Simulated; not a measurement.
# The (110) face of bcc W (5-atom slab): surface electronic structure, part 2 of 2

Wanted: the bands by layer, the work function or ionisation potential, and valence spectra of the (110) face of bcc W (5-atom slab). Spin–orbit coupling is left out of the bands unless a step names it.

From the literature, measured:
- Work function, clean W(110), literature thermionic value: 5.25 eV (thermionic emission (literature); single crystal used for calibration; Literature thermionic value used here to calibrate the spectrometer). Quoted in “Viable thermionic emission from graphene-covered metals”, 2012, arxiv:1204.5260.
- Band energy, binding energy below Fermi level of the Dirac-like surface resonance crossing at surface Gamma (kx = 0, ky = 0): 1.25 eV (spin-resolved time-of-flight momentum microscopy (ARPES); clean W(110) single-crystal surface; Surface resonance overlapping bulk bands, not a true gap state; crossing energy read from momentum-microscopy band sections.). “Spin texture of time-reversal symmetry invariant surface states on W(110)”, 2016, pmc:4942615.
- Relaxation, clean W(110), change of first interlayer spacing d12: -3.1 % (earlier experiment quoted in table; clean W(110) surface; quoted from earlier experiment; caption says percentage is of the bulk lattice constant, not explicitly of the interlayer spacing). Quoted in “Strain relaxation in small adsorbate islands: O on W(110)”, 2008, arxiv:0804.3953.

DFT, PBEsol, plane-wave PAW, scalar-relativistic; PAW set soft_1.

So far, work function, upper face (eV): step 2 (relaxation) 4.82.

**3. Layer-resolved bands, DOS and potential (continued)**

A(k,E), total over k along the path and E. Zero: Fermi level.

Ten even steps from '0' (0.05 eV⁻¹) to '9' (6.36 eV⁻¹), each cell a mean:
```
211321233543320231224544321132
210222245644320122224654321232
120234337532111033334531232330
010043356452111014345200245310
212144264620123025235101522312
332236997400132233885434322223
134568988301223557998855212341
225765368232122766447753133532
135763335432214675333763344321
355421122421245542113466434453
666533321343466643332356665556
542222210223453122320134445755
110000000221111000000023466221
222100000443222200000243588422
223300002455422320000225853432
321210013254332130001224210333
332231022126532222003112000133
431123231123443123233111000024
223012320111123202331110000002
001102211100000201220100000000
000100101000000110100100000000
000110001000000111001000000000
```
Columns: k along the path (Å⁻¹) from 0 to 6.16 (not evenly spaced); rows upwards: E (eV) from -7.7 to 1.08.

A(k,E), top over k along the path and E. Zero: Fermi level.

Ten even steps from '_' (0.01 eV⁻¹) to '@' (2.33 eV⁻¹), each cell a mean:
```
::....==::..::----++==--==::__----::::::==++====--::....--::
--..__::::--::==**##--==::::__..::::::::==**++++--::..::----
..::__::--====--%%++--::..::..__----======**--::::--::--==..
__::____==--==**##==++::....::__::==--==**--..__--**##==::__
::::::..====::**++**::__..::--__::**::--**..__..++::--==..::
::::----==**@@@@##++..__..::::--==--%%%%**==--====::--::::::
..::==****%%@@##%%--........--****##@@@@%%@@++**::..--==--..
::::++##**==--++##::--::..::::**##**----******--..----==--::
..--****++--::::++==--::::..++**++==::::::**++--::------::..
==++++==::....--::==..__::==++==--......--==**++==--====++==
##**++====----::..----::==**++++==------::--++******++==++##
==--..::::::::____::::::----::..::::::::__..--======++**====
....______________::::......________________::--==****::::..
::::::..__________====--::::::::__________::----++****==::::
::------________--==++**++::--==::________--::==**--::----::
--::..::::____..--..======--::..--______..::::--..____::--==
----::..--..__::::..::====----::::--____--......______..::--
--::....::==----......::----::....--------__..__________::--
..::::__..::--::__..........::::__..----......____________..
____....__..::....____________::....::..__..________________
______....______..______________..________..________________
______....____....______________....____..__________________
```
Columns: k along the path (Å⁻¹) from 0 to 6.16 (not evenly spaced); rows upwards: E (eV) from -7.7 to 1.08.

A(k,E), middle over k along the path and E. Zero: Fermi level.

Ten even steps from '_' (0.02 eV⁻¹) to '@' (2.45 eV⁻¹), each cell a mean:
```
..____........::::::::::::..__..........------::..::..__::..
..______......::--==----::________......--==::::::..........
__..____........----::....______........::::..__......::..__
________......::------::..________......::..____..__....____
::..____::::..::..--____......____::..::::______::________::
--::__....==**++==::____..--..__..::++++::....::..____..::--
..----::--********..__..::..==::::==****++------..__..::==..
....====++++--##**..........::++==++====%%**::....::::==::..
__..--####------====::..__..::++##++------**++----====::..__
::----==::......::--::__..::--==--......::--**==--::------::
==++**==::......::..------==++**--......::::::====----==--==
**==::..::::::____....--==++--..::::::::__....::::----++++++
....______________::..__....________________::::::--++::::..
......____________--::..........__________..----==@@@@::....
........________..==--::..........________....==@@**====....
..____..________..::++::....____..________....==--..__==::..
..........____..::__::**==....::....____......::______::--..
++==..........::....::==++++--__........::__....________--++
::----__........__......::--==..__........__::____________::
____::____::::..__..__________::__..::::____..______________
____....____..____..__________..____..____..________________
______..________..____________..__________..________________
```
Columns: k along the path (Å⁻¹) from 0 to 6.16 (not evenly spaced); rows upwards: E (eV) from -7.7 to 1.08.

Peaks of A(k,E) at the labelled points: for each region the eleven nearest the zero at most, each over 6 % of that point's highest, and the highest may be left out; weight and spread sum the levels within three half widths or 0.3 eV, so near peaks share levels. Peaks of the spectral function, the first 40 of 113 rows:

```tsv
point	weight on	E (eV)	A (1/eV)	weight near the peak	rms spread of levels (eV)
(½,0)	total	-3.44	4.236	4	0.218
(½,0)	total	-3.04	5.508	4	0.2
(½,0)	total	-1.82	2.448	1	0
(½,0)	total	-1.12	2.553	2	0.226
(½,0)	total	-0.68	2.507	1	0
(½,0)	total	0.56	2.444	1	0
(½,0)	top	-3.44	1.172	1.362	0.214
(½,0)	top	-3.04	2.23	1.455	0.171
(½,0)	top	-1.82	0.911	0.378	0
(½,0)	top	-1.12	0.695	0.599	0.224
(½,0)	top	-0.68	0.852	0.345	0
(½,0)	top	0.56	1.055	0.443	0
(½,0)	middle	-4.5	0.738	0.302	0
(½,0)	middle	-3.44	1.891	1.273	0.182
(½,0)	middle	-3.06	1.048	1.088	0.233
(½,0)	middle	-1.82	0.625	0.243	0
(½,0)	middle	-1.14	1.163	0.492	0
(½,0)	middle	-0.68	0.8	0.309	0
(½,0)	middle	0.56	0.334	0.114	0
Γ	total	-6.88	2.334	1	0
Γ	total	-6.2	4.202	2	0.031
Γ	total	-3.54	2.515	2	0.204
Γ	total	-3.14	2.594	2	0.204
Γ	total	-2.34	2.652	1	0
Γ	total	-1.6	5.612	5	0.193
Γ	total	-1.18	8.147	6	0.182
Γ	total	-0.04	4.417	2	0.032
Γ	total	0.82	2.559	1	0
Γ	top	-6.88	0.684	0.281	0
Γ	top	-6.2	1.741	0.836	0.031
Γ	top	-3.54	0.814	0.777	0.199
Γ	top	-3.14	1.151	0.777	0.199
Γ	top	-2.34	0.781	0.277	0
Γ	top	-1.58	2.069	2.227	0.201
Γ	top	-1.2	3.06	2.246	0.186
Γ	top	-0.04	1.887	0.868	0.032
Γ	top	0.82	0.955	0.374	0
Γ	middle	-6.9	0.966	0.438	0
Γ	middle	-6.22	0.729	0.327	0.026
Γ	middle	-3.54	0.885	0.445	0.134
```

The DOS has structure finer than the step of the table below, so its rows give means over 0.5 eV, whole bins alone (the curve runs from -11.2 to 0.825 eV). Peaks (eV: height): total -4.67: 6.03, -3.27: 8.25, -1.77: 7.25; W 5d -4.67: 4.90, -3.27: 7.90, -1.77: 6.31; W 6s -5.97: 1.34, -4.67: 0.999, -1.88: 0.623; W 6p* -1.77: 0.332, -0.97: 0.293, -0.07: 0.327, 0.72: 0.401.

* holds the states left over by the projection beside any projected weight of its own. DOS against E, zero at the Fermi level; means over each step; values in states/eV/cell:

```tsv
E (eV)	total	W 5d	W 6s	W 6p*
-10.0	8.6e-6	0	8.5e-6	0
-9.5	0.0408	1.2e-4	0.0402	4.7e-4
-9.0	0.192	0.00119	0.188	0.00315
-8.5	0.225	0.00451	0.215	0.00546
-8.0	0.416	0.0161	0.388	0.0121
-7.5	0.509	0.0367	0.455	0.0172
-7.0	0.608	0.0849	0.502	0.0211
-6.5	1.08	0.287	0.754	0.0338
-6.0	2.58	1.44	1.09	0.0499
-5.5	3.37	2.29	1.02	0.0634
-5.0	4.22	3.25	0.882	0.0831
-4.5	5.03	4.18	0.741	0.103
-4.0	2.53	2.23	0.244	0.0588
-3.5	5.42	5.17	0.134	0.120
-3.0	7.04	6.71	0.165	0.163
-2.5	5.66	5.21	0.282	0.164
-2.0	6.19	5.43	0.494	0.263
-1.5	6.02	5.19	0.544	0.290
-1.0	3.96	3.23	0.490	0.245
-0.5	3.05	2.54	0.289	0.216
0.0	3.64	3.00	0.346	0.291
0.5	3.89	3.31	0.241	0.339
```

This run's widths, added to any smearing of the DOS itself: Gaussian 0.35 eV, Lorentzian 0.2 eV plus 0.03 an eV of depth. Table of intensity by binding energy, zero at the Fermi level; values in % of the maximum within 13 eV:

```tsv
binding energy (eV)	21.2 eV	150 eV	600 eV	1486.7 eV	5414.7 eV
-1	2.03	2.17	2.06	2.04	2.09
0	25.6	27.6	25.9	25.6	26.3
1	56.2	60.9	56.9	56.4	57.8
2	85.5	88.9	86.2	85.8	87.0
3	98.5	98.7	98.4	98.4	98.4
4	46.9	48.9	47.6	47.5	48.5
5	50.2	56.2	52.6	52.4	55.4
6	22.7	29.8	25.5	25.3	29.0
7	4.08	8.35	5.69	5.53	7.65
8	1.50	4.40	2.58	2.47	3.91
9	0.761	2.13	1.28	1.22	1.92
10	0.483	0.723	0.573	0.564	0.684
11	0.347	0.447	0.384	0.380	0.430
```

Maxima picked by a test of local sharpness, so broad peaks and shoulders can be missing; peaks within 0.45 eV of a curve's cut are left out. Valence peaks, by row:

```tsv
photon energy (eV)	binding energy (eV)	height (% of the maximum within 13 eV)	main shell	its share (%)
21.2	4.6	60.31	W 5d	99.76
21.2	3.1	100	W 5d	99.86
21.2	1.8	88.33	W 5d	99.7
150	4.6	65.43	W 5d	90.02
150	3.1	100	W 5d	97.91
150	1.8	92.59	W 5d	94.61
600	4.6	62.19	W 5d	96.13
600	3.15	100	W 5d	99.21
600	1.8	89.02	W 5d	97.87
1487	4.6	61.99	W 5d	96.53
1487	3.15	100	W 5d	99.27
1487	1.8	88.55	W 5d	98.05
5415	4.6	64.43	W 5d	91.96
5415	3.15	100	W 5d	98.28
5415	1.8	89.91	W 5d	95.41
```

The planar mean, electrostatic potential oscillates, so the rows of the table below give means over windows of 2.15 Å about each position, cut where the curve ends. Its maxima inside the range that stand out by 2 % of the span (Å: eV): 8.2: -3.58, 10.3: -2.81, 12.6: -2.81, 14.8: -3.58. Its minima: 7.2: -18.1, 9.2: -18.6, 11.5: -18.6, 13.8: -18.6, 15.8: -18.1.

From the Fermi level. Planar mean, electrostatic potential against z; means over each step:

z (Å), planar mean, electrostatic potential (eV) and a bar from the least value:
```
     1.07        4.9 ##############################
     3.22        4.9 ##############################
     5.37        2.1 #########################
     7.52      -11.6 
     9.67      -11.5 #
    11.82      -11.5 #
    13.97      -11.9 
    16.12      -10.5 ##
    18.27        4.4 #############################
    20.42        4.9 ##############################
    22.57        4.9 ##############################
```

Shapes are the site's partial DOS without matrix elements, which overweights lines from ligand s bands. Intensity, W L-beta5 against emission energy less the core level's binding energy, zero at the Fermi level; read off at these points:

```tsv
emission energy less the core level's binding energy (eV)	intensity, W L-beta5 (% of the unpolarised maximum)
-11.00	12.8
-10.75	13.6
-10.50	14.5
-10.25	15.5
-10.00	16.6
-9.75	17.8
-9.50	19.2
-9.25	20.6
-9.00	22.3
-8.75	24.1
-8.50	26.1
-8.25	28.3
-8.00	30.7
-7.75	33.4
-7.50	36.4
-7.25	39.6
-7.00	43.1
-6.75	46.9
-6.50	50.9
-6.25	55.0
-6.00	59.3
-5.75	63.8
-5.50	68.2
-5.25	72.6
-5.00	76.9
-4.75	81.0
-4.50	84.9
-4.25	88.5
-4.00	91.7
-3.75	94.5
-3.50	96.8
-3.25	98.5
-3.00	99.6
-2.75	100.0
-2.50	99.6
-2.25	98.5
-2.00	96.7
-1.75	94.1
-1.50	91.0
-1.25	87.2
-1.00	83.0
-0.75	78.5
-0.50	73.7
-0.25	68.8
0.00	63.8
0.25	58.9
0.50	54.2
0.75	49.8
1.00	45.6
1.25	41.7
```

Shapes are the site's partial DOS without matrix elements, which overweights lines from ligand s bands. Emission peaks, by row:

```tsv
line	energy (eV)	height (%)
W L-beta5	-2.75	100
```

Recipe: projected DOS times atomic cross section and asymmetry factor (unpolarised light, 60° from the beam), occupied states only, Fermi edge at 20 K, a Lorentzian width of 0.2 eV growing by 0.03 eV per eV of binding energy, and a resolution of 0.35 eV. Each atom is damped by exp[−depth/(λ cos θ)], θ = 0° from the normal, λ from the universal curve. Curves are cut 10 eV under the photon energy, above any shell that the free atom's threshold puts out of reach, or at the lower edge of the window: 11.2 eV at 21.2 eV, 11.2 eV at 150 eV, 11.2 eV at 600 eV, 11.2 eV at 1486.7 eV and 11.2 eV at 5414.7 eV. A star in tables and legends marks shells that hold the states left over by the projection (2.2 % of the filled ones), a stand-in for orbitals that the files don't project on. Matrix elements of the solid and inelastic losses aren't modelled, nor non-dipole terms, which matter above 3 keV.

Share of each shell in the spectrum's area (%), by photon energy:

```tsv
shell	21.2 eV	150 eV	600 eV	1486.7 eV	5414.7 eV
W 6s	0.1	8.9	3.5	3.1	7.3
W 5d	99.7	90.5	96.2	96.6	92.1
```

Regions along c: top from 13.1 to 19.8 Å, middle from 9.8 to 13.1 Å.

States with weight above 0.08 nearest the zero at (½,0) of the zone, within the window kept, -7.9 to 1.1 eV (levels that the program groups as degenerate share a row):

```tsv
E (eV)	weight, total	weight, top	weight, middle
-4.51	1.00	0.35	0.30
-3.55	1.00	0.29	0.42
-3.41	1.00	0.21	0.57
-3.08	1.00	0.43	0.13
-3.03	1.00	0.43	0.14
-2.85	1.00	0.38	0.24
-1.81	1.00	0.38	0.24
-1.13	1.00	0.25	0.49
-0.68	1.00	0.34	0.31
0.56	1.00	0.44	0.11
```

States with weight above 0.08 nearest the zero at Γ of the zone, within the window kept, -7.9 to 1.1 eV (levels that the program groups as degenerate share a row):

```tsv
E (eV)	weight, total	weight, top	weight, middle
-1.70	1.00	0.24	0.51
-1.60	1.00	0.48	0.04
-1.42	1.00	0.29	0.43
-1.27	1.00	0.38	0.24
-1.19	1.00	0.46	0.09
-1.15	1.00	0.38	0.24
-1.05	1.00	0.26	0.47
-0.07	1.00	0.44	0.12
0.00	1.00	0.43	0.14
0.82	1.00	0.37	0.25
```

States with weight above 0.08 nearest the zero at (0,½) of the zone, within the window kept, -7.9 to 1.1 eV (levels that the program groups as degenerate share a row):

```tsv
E (eV)	weight, total	weight, top	weight, middle
-4.81	1.00	0.42	0.16
-4.47	1.00	0.39	0.23
-3.36	1.00	0.25	0.49
-3.33	1.00	0.34	0.33
-2.31	1.00	0.43	0.13
-1.44	1.00	0.30	0.39
-0.34	1.00	0.31	0.38
0.42	1.00	0.26	0.48
0.88	1.00	0.36	0.28
0.99	1.00	0.43	0.13
```

States with weight above 0.08 nearest the zero at (½,½) of the zone, within the window kept, -7.9 to 1.1 eV (levels that the program groups as degenerate share a row):

```tsv
E (eV)	weight, total	weight, top	weight, middle
-4.51	1.00	0.35	0.30
-3.55	1.00	0.29	0.42
-3.41	1.00	0.21	0.57
-3.08	1.00	0.43	0.13
-3.03	1.00	0.43	0.14
-2.85	1.00	0.38	0.24
-1.81	1.00	0.38	0.24
-1.13	1.00	0.25	0.49
-0.68	1.00	0.34	0.31
0.56	1.00	0.44	0.11
```

The largest force component on a free atom is 0.017 eV/Å, so the atoms are at rest for these settings too. The work function differs by 0.06 eV from that of the relaxation's coarser mesh, a measure of the mesh error. At the Fermi level the DOS is 3.76 states/eV a cell, and on the broadened curves W 5d holds 82 % of the total there.

**4. What came out**

```yaml
work_function: 4.88 eV
states_held_at_the_top: -1.60 eV at Γ (48 % on each face)
w_5d_centre_of_the_filled_part_above_minus_10_ev_from_the_plotted_curve_layer_1: -2.45 eV
w_5d_centre_of_the_filled_part_above_minus_10_ev_from_the_plotted_curve_layer_3: -3.16 eV
```

The Fermi level of the (110) face of bcc W (5-atom slab) lies 4.88 eV below the vacuum. 1 level of weight over 0.3 between −3.0 and 1.1 eV at the labelled points keeps to the outer layers (over 36 % in the top region, under 6 % in the middle), as surface states do (in so thin a slab a quantum-well level with a node in the middle can look the same); it lies at -1.60 eV (Γ). At 21.2 eV the valence spectrum has its highest listed peaks within 10.8 eV at 1.8 eV (W 5d), 3.1 eV (W 5d) and 4.6 eV (W 5d). At 1486.7 eV the valence spectrum has its highest listed peaks within 10.8 eV at 1.8 eV (W 5d), 3.1 eV (W 5d) and 4.6 eV (W 5d). The shell named is the one with most of the intensity, cross sections included, not always the one with most states there. Against experiment, the work function is 4.88 eV here and 5.25 eV measured (quoted in “Viable thermionic emission from graphene-covered metals”, 2012, arxiv:1204.5260), 0.37 eV lower in the calculation. Papers on this face give 5.22 to 5.25 eV, so a single measurement carries that much doubt. Small or evenly spaced maxima in the DOS and spectra can be ripples of the k-mesh or the slab's few quantum-well levels. Spin–orbit coupling is left out, which matters for the heavy atoms here. The slab's own atoms span 8.7 Å, so bulk bands appear as a few quantum-well levels, and states of the two faces can mix.

Run times and hardware (PBEsol, W, 5 atoms, cutoff 420 eV), all on 4 threads of Intel Xeon 6975P-C (Granite Rapids), shared host:

| run | k-mesh | wall time |
| --- | --- | --- |
| relaxation of atoms | 14×14×1 | 15 s |
| SCF, states at listed k-points and DOS | 16×16×1 | 8.2 s |

[Logs are printed without paths, hosts, clocks, repeated set-up lines and the standing remarks that a program may print on its own settings, such as how far it seeks lower states.]

[Hosts, paths, dates, database ids (printed as entryN), source tags and the programs' standing remarks are cut or masked in the printed files.]

[Maps of the electrostatic potential energy from the program leave out the sawtooth potential of an applied field or a dipole correction, so their vacuum need not be flat; work functions include it.]
